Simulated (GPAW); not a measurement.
### MgTe (F-43m): G0W0 with GPAW, start to end

It takes space group F-43m (No. 216, cubic). The conventional cell has a = 6.464 Å, b = 6.464 Å, c = 6.464 Å, α = 90.00°, β = 90.00°, γ = 90.00°. Nearest to Mg lie 4 Te at 2.80 Å. Nearest to Te lie 4 Mg at 2.80 Å. Farther neighbours and most contacts between anions are not listed.

```
method               : DFT, LDA, plane waves, PAW (and 1 further level or step)
program              : GPAW 26.7.0
settings of one run  : cutoff 450 eV, GPAW PAW setups 1.2.1 data release, 4×4×4 k-mesh, nbands 443
cost                 : 3 runs, 50 s in all on 4 MPI ranks of Arm Neoverse V2, shared host (the runs of this entry)
notes                : The cell and positions are those that the Materials Project relaxed with its own functionals (PBE, PBE+U or r2SCAN), kept fixed. Limits: no spin-orbit coupling. Bands and cutoff are finite, so the gap is not at the basis limit. The miss can reach some tenths of an eV and take either sign; the mesh is an error of its own.
LDA gap              : 2.20 eV, direct
G0W0 gap on the mesh : 3.52 eV
GW settings          : 4×4×4 mesh, 201 bands, screening to 120 eV, Godby-Needs plasmon pole
known limits         : not at the basis limit; no spin-orbit coupling
```

G0W0 moves the gap on the mesh from 2.20 eV to 3.52 eV (+1.32 eV), with Z of 0.78 and 0.81 at the edges. Only 1 of the mesh's irreducible points was corrected, so a valley elsewhere could overtake.

[Paths, hosts, dates, memory and timing lines, banners, echoed tables and standing remarks are left out of the program output.]

[Logs are printed without paths, hosts, clocks, repeated set-up lines and the standing remarks that a program may print on its own settings, such as how far it seeks lower states.]

[Runs of the session that timed out or met a known fault of the program may be left out.]

[Hosts, paths, dates, database ids (printed as entryN), source tags and the programs' standing remarks are cut or masked in the printed files.]
